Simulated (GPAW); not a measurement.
Two runs for the S K edge of atom 2 in HfS2 (P-3m1). Run A: GPAW, LDA, full core hole (charged cell), 9-atom cell with 6.3 Å between holes, 5×5×5 k points, dipole transitions, Gaussian full width 0.9 eV up to 4 eV, rising linearly to 3.5 eV at 25 eV, without spin-orbit coupling. Run B differs in one choice.

Energy from the lowest empty level; intensity scaled to a mean of 1 over the first 20 eV:

```csv
E (eV),A,B
-2.0,0.00,0.00
-1.5,0.00,0.00
-1.0,0.00,0.00
-0.5,0.04,0.03
0.0,0.23,0.23
0.5,0.52,0.62
1.0,0.70,0.77
1.5,0.83,0.98
2.0,1.08,1.20
2.5,0.94,0.86
3.0,0.48,0.34
3.5,0.90,0.61
4.0,1.95,1.46
4.5,1.61,1.67
5.0,1.13,1.55
5.5,1.22,1.71
6.0,1.38,1.81
6.5,1.27,1.32
7.0,1.04,0.82
7.5,1.04,0.83
8.0,1.27,1.17
8.5,1.48,1.49
9.0,1.57,1.62
9.5,1.51,1.55
10.0,1.35,1.36
10.5,1.15,1.14
11.0,0.96,0.88
11.5,0.79,0.65
12.0,0.68,0.53
12.5,0.63,0.52
13.0,0.64,0.57
13.5,0.68,0.64
14.0,0.74,0.72
14.5,0.80,0.79
15.0,0.84,0.85
15.5,0.88,0.89
16.0,0.91,0.91
16.5,0.92,0.93
17.0,0.92,0.93
17.5,0.92,0.93
18.0,0.91,0.93
18.5,0.90,0.92
19.0,0.90,0.92
19.5,0.89,0.91
20.0,0.88,0.90
20.5,0.87,0.88
21.0,0.85,0.86
21.5,0.82,0.83
22.0,0.80,0.80
22.5,0.78,0.78
23.0,0.76,0.76
23.5,0.75,0.75
24.0,0.75,0.74
24.5,0.75,0.74
25.0,0.76,0.74
25.5,0.77,0.75
26.0,0.79,0.76
26.5,0.80,0.77
27.0,0.82,0.79
27.5,0.84,0.81
28.0,0.86,0.83
28.5,0.89,0.87
29.0,0.93,0.92
29.5,0.99,1.00
30.0,1.05,1.08
30.5,1.12,1.17
31.0,1.19,1.26
31.5,1.25,1.32
32.0,1.30,1.37
```

Q: What was changed?
a) the size of the supercell
b) the broadening
c) the volume of the cell
d) the plane-wave cutoff

(a): run B changes the supercell atoms from 9 to 3, and the k mesh follows the cell. The scaled spectrum changes by 16 % r.m.s. Another feature, at 5.9 eV (1.84), becomes the highest below 16 eV; the one at 4.1 eV (2.00) is now at 4.4 eV (1.68). Other settings could leave a like mark; this is the one that was changed.

Wall times of the underlying runs (GPAW, LDA, HfS2, cutoff 430 eV), all on 4 MPI ranks of Intel Xeon Platinum 8375C at 2.90GHz (Ice Lake), shared host:

| run | atoms | k-mesh | spectrum's k-mesh | empty bands | core hole | wall time |
| --- | --- | --- | --- | --- | --- | --- |
| SCF | 3 | 8×8×4 | – | – | – | 7.5 s |
| core-level spectrum | 9 | 4×4×4 | 5×5×5 | 142 | FCH | 2.9 min |
| core-level spectrum (altered settings) | 3 | 6×6×3 | 7×7×4 | 50 | FCH | 12 s |

[Banner, clock and machine lines of the logs are left out without a mark of their own.]

[Logs are printed without paths, hosts, clocks, repeated set-up lines and the standing remarks that a program may print on its own settings, such as how far it seeks lower states.]

[Hosts, paths, dates, database ids (printed as entryN), source tags and the programs' standing remarks are cut or masked in the printed files.]

[Lists of maxima count a maximum above −3 eV only where it reaches 4 % of the highest in the window and stands out from its surroundings by 2 % of it (1.5 % where it reaches 55 %); shoulders and weaker maxima are passed over, and of the rest the first, up to two pre-edge ones and the few strongest are named.]
